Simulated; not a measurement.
# Collinear magnetic orders of YNi5, part 2 of 2

Does YNi5 prefer parallel or opposed moments?

Plane-wave spin-polarised DFT; first run at PBEsol; each input names its own settings.

So far. Step 2 (Start 1: ferro +++++): The run ends ferromagnetic, with moments up to 0.372 μB. Step 3 (Run 2 (ferri +++−−)): The run ends ferromagnetic, with moments up to 0.372 μB; some typed moments turned over.

### 5. Run 4 (antiferro q=(0,1/2,0) +−+−+−+−+−)

Level of this step: PBEsol; plane-wave spin-polarised DFT, collinear, default PAW files, self-consistent single point.

The cell is doubled to 12 atoms to hold this order.

Input file input.yaml:

```yaml
crystal:
  lattice:
    - [4.88, 0.0, 0.0]
    - [-4.88, 8.452407941, 0.0]
    - [0.0, 0.0, 3.98]
  atoms:
    - { symbol: "Y", position: [0.0, 0.0, 0.0] }
    - { symbol: "Y", position: [0.0, 0.5, 0.0] }
    - { symbol: Ni, position: [0.5, 0.0, 0.5], spin: 1.0 }
    - { symbol: Ni, position: [0.5, 0.5, 0.5], spin: -1.0 }
    - { symbol: Ni, position: [0.5, 0.25, 0.5], spin: 1.0 }
    - { symbol: Ni, position: [0.5, 0.75, 0.5], spin: -1.0 }
    - { symbol: Ni, position: [0.0, 0.25, 0.5], spin: 1.0 }
    - { symbol: Ni, position: [0.0, 0.75, 0.5], spin: -1.0 }
    - { symbol: Ni, position: [0.3333333333, 0.3333333334, 0.0], spin: 1.0 }
    - { symbol: Ni, position: [0.3333333333, 0.8333333333, 0.0], spin: -1.0 }
    - { symbol: Ni, position: [0.6666666667, 0.1666666666, 0.0], spin: 1.0 }
    - { symbol: Ni, position: [0.6666666667, 0.6666666666, 0.0], spin: -1.0 }
magnetization:
  spin_polarized: true
kpoints:
  mp_grid: { grid: [10, 5, 10] }
hamiltonian:
  xc: pbesol
scf:
  occupations: { method: fermi_dirac, width: 0.05 }
checkpoint:
  write: ground.run
  compress: false
  write_wavefunctions: false
  write_every: 100000
```

The run is started by

```console
dft run input.yaml --threads 4 --pin off --max-ram 8192MiB --backend cpu --events-out ev --progress --plain --runs-dir out
```

Numbers of over 12 decimals in the logs are rounded to 6 here.

Output:

```text
Engine: dft, x86_64-unknown-linux-gnu
Pseudopotentials: kind: paw
Pseudopotential: Y, paw, valence charge 11, recommended cutoff 420 eV (normal), Y.paw
Pseudopotential: Ni, paw, valence charge 18, recommended cutoff 420 eV (normal), Ni.paw
Functional definition: PBEsol
  exchange = pbesol_x
  correlation = pbesol_c
Crystal: 12 atoms, lattice volume = 164.166 Å³
Basis set: ecut = 420 eV, 3245 PW (Γ)
Bands: 128, of which v1, the nominal top of the filled ones, is band 101 counted from 1 (100 counted from 0)
Symmetry: 4 space group operations
[...]
Mixer restart at iter 28: flushing history
SCF iter  29: F=—  HF=-65643.570178 eV  |F-HF|=—  |Δ(HF+E_count)|=         —  Δρ=9.95e-4 (↑9.77e-4 ↓9.95e-4)  dr2=9.19e-6  dr2_m=1.46e-3  M=-0.121 μB ∫|m|=0.143 μB  β_m=0.84  ethr=2.24e-11  ⟨swp⟩=3.0  Hψ=72033  notcnv=0  defer=3432
Mixer restart at iter 29: flushing history
SCF iter  30: F=—  HF=-65643.570710 eV  |F-HF|=—  |Δ(HF+E_count)|=         —  Δρ=1.98e-3 (↑1.98e-3 ↓1.96e-3)  dr2=6.20e-5  dr2_m=5.83e-3  M=-0.241 μB ∫|m|=0.285 μB  β_m=0.84  ethr=2.24e-11  ⟨swp⟩=3.5  Hψ=74396  notcnv=0  defer=3431
Mixer restart at iter 30: flushing history
Error: SIGTERM received: cancelled by the caller after 30 completed SCF iterations
```

Elapsed: 4.9 min, on 4 threads of AMD EPYC 7R43, shared host; peak memory 3.1 GiB.

Residual by cycle:

cycle, log10 residual and a bar from the least value:
```
        1        1.5 ##############################
        4        0.0 #########################
        6       -0.2 ########################
        9       -1.9 ##################
       12       -3.7 ###########
       14       -4.6 ########
       17       -6.4 ##
       19       -6.5 #
       22       -6.9 
       25       -6.1 ###
       27       -6.7 #
       30       -4.2 ##########
```

The run was cut off at its time limit.

After 30 cycles the residual stands at 6.2e-5.

The program's message: “Error: SIGTERM received: cancelled by the caller after 30 completed SCF iterations”

### 6. Start 5: antiferro q=(0,1/2,1/2) +−+−+−+−+−

The cell is doubled to 12 atoms to hold this order.

input.yaml, the sections that differ from step 5:

```yaml
crystal:
  lattice:
    - [4.88, 0.0, 0.0]
    - [-4.88, 8.452407941, 0.0]
    - [-2.44, 4.2262039705, 3.98]
  atoms:
    - { symbol: "Y", position: [0.0, 0.0, 0.0] }
    - { symbol: "Y", position: [0.0, 0.5, 0.0] }
    - { symbol: Ni, position: [0.5, 0.75, 0.5], spin: 1.0 }
    - { symbol: Ni, position: [0.5, 0.25, 0.5], spin: -1.0 }
    - { symbol: Ni, position: [0.5, 0.0, 0.5], spin: 1.0 }
    - { symbol: Ni, position: [0.5, 0.5, 0.5], spin: -1.0 }
    - { symbol: Ni, position: [0.0, 0.0, 0.5], spin: 1.0 }
    - { symbol: Ni, position: [0.0, 0.5, 0.5], spin: -1.0 }
    - { symbol: Ni, position: [0.3333333333, 0.3333333334, 0.0], spin: 1.0 }
    - { symbol: Ni, position: [0.3333333333, 0.8333333333, 0.0], spin: -1.0 }
    - { symbol: Ni, position: [0.6666666667, 0.1666666666, 0.0], spin: 1.0 }
    - { symbol: Ni, position: [0.6666666667, 0.6666666666, 0.0], spin: -1.0 }
# magnetization, kpoints, hamiltonian, scf, checkpoint: as in step 5
```

Output:

```text
Engine: dft, x86_64-unknown-linux-gnu
Pseudopotentials: kind: paw
Pseudopotential: Y, paw, valence charge 11, recommended cutoff 420 eV (normal), Y.paw
Pseudopotential: Ni, paw, valence charge 18, recommended cutoff 420 eV (normal), Ni.paw
Functional definition: PBEsol
  exchange = pbesol_x
  correlation = pbesol_c
Crystal: 12 atoms, lattice volume = 164.166 Å³
Basis set: ecut = 420 eV, 3247 PW (Γ)
Bands: 128, of which v1, the nominal top of the filled ones, is band 101 counted from 1 (100 counted from 0)
Symmetry: 2 space group operations
[...]
Mixer restart at iter 22: flushing history
SCF iter  23: F=—  HF=-65643.570150 eV  |F-HF|=—  |Δ(HF+E_count)|=         —  Δρ=9.43e-4 (↑9.43e-4 ↓8.54e-4)  dr2=3.62e-5  dr2_m=1.20e-3  M=-0.110 μB ∫|m|=0.130 μB  β_m=0.95  ethr=9.05e-11  ⟨swp⟩=3.0  Hψ=91913  notcnv=0  defer=4366
Mixer restart at iter 23: flushing history
SCF iter  24: F=—  HF=-65643.570703 eV  |F-HF|=—  |Δ(HF+E_count)|=         —  Δρ=2.03e-3 (↑1.81e-3 ↓2.03e-3)  dr2=2.67e-4  dr2_m=5.46e-3  M=-0.234 μB ∫|m|=0.276 μB  β_m=0.95  ethr=9.05e-11  ⟨swp⟩=3.8  Hψ=104801  notcnv=0  defer=4366
Mixer restart at iter 24: flushing history
Error: SIGTERM received: cancelled by the caller after 24 completed SCF iterations
```

Run time: 5 min. Hardware: 4 threads; peak memory 3.9 GiB.

Residual by cycle:

cycle, log10 residual and a bar from the least value:
```
        1        1.5 ##############################
        3        0.0 #########################
        5       -0.7 ######################
        7       -0.6 ######################
        9       -2.8 ##############
       11       -3.5 ############
       14       -4.9 #######
       16       -6.4 #
       18       -6.5 #
       20       -6.7 
       22       -5.3 #####
       24       -3.6 ############
```

The run was cut off at its time limit.

After 24 cycles the residual stands at 2.7e-4.

The program's message: “Error: SIGTERM received: cancelled by the caller after 24 completed SCF iterations”

### 7. The states side by side

Lowest of the starts tried; no proof of the ground state; «order kept» is no where a typed moment turned over or fell under 0.15 μB. Ranking, by row:

```tsv
typed order	final state	order kept	energy over the lowest (meV an atom)	energy (meV a magnetic atom)	largest moment (μB)	net moment (μB a cell)	atoms
ferri +++--	ferromagnetic	no	0	0	0.372	1.473	6
ferro +++++	ferromagnetic	yes	0	0	0.372	1.473	6
```

### 8. Summary of results

- lowest state found: ferromagnetic (typed ferri +++−−)
- largest site moment in that state: 0.372 μB
- net moment a cell in that state: 1.47 μB

What this shows: Of the runs that finished, the ferromagnetic state from the start «ferri +++−−» lies lowest, with moments up to 0.372 μB. 1 of 2 starts lost or turned typed moments, so their energies belong to the state reached, not the one typed. Not in the ranking, since the run did not finish: «antiferro q=(0,1/2,0) +−+−−++−−+», «antiferro q=(0,1/2,0) +−+−+−+−+−» and «antiferro q=(0,1/2,1/2) +−+−+−+−+−».

**Limits.** Only free energies at a smearing of 0.05 eV are compared; with states at the Fermi level the differences shift at zero width. Only 1 distinct collinear end states were compared; further patterns, canted and longer-period orders are not in the ranking. The cell is a database entry; whether it is the phase that this substance takes at low temperature was not checked, so the results belong to this structure alone.

[Logs and program files are shortened in this print: banners, set-up blocks, solver, clock and traceback lines can be left out without a mark of their own.]

[Logs are printed without paths, hosts, clocks, repeated set-up lines and the standing remarks that a program may print on its own settings, such as how far it seeks lower states.]

[Hosts, paths, dates, database ids (printed as entryN), source tags and the programs' standing remarks are cut or masked in the printed files.]

[Where a cell is said to come from a database of computed structures, the database is the Materials Project.]
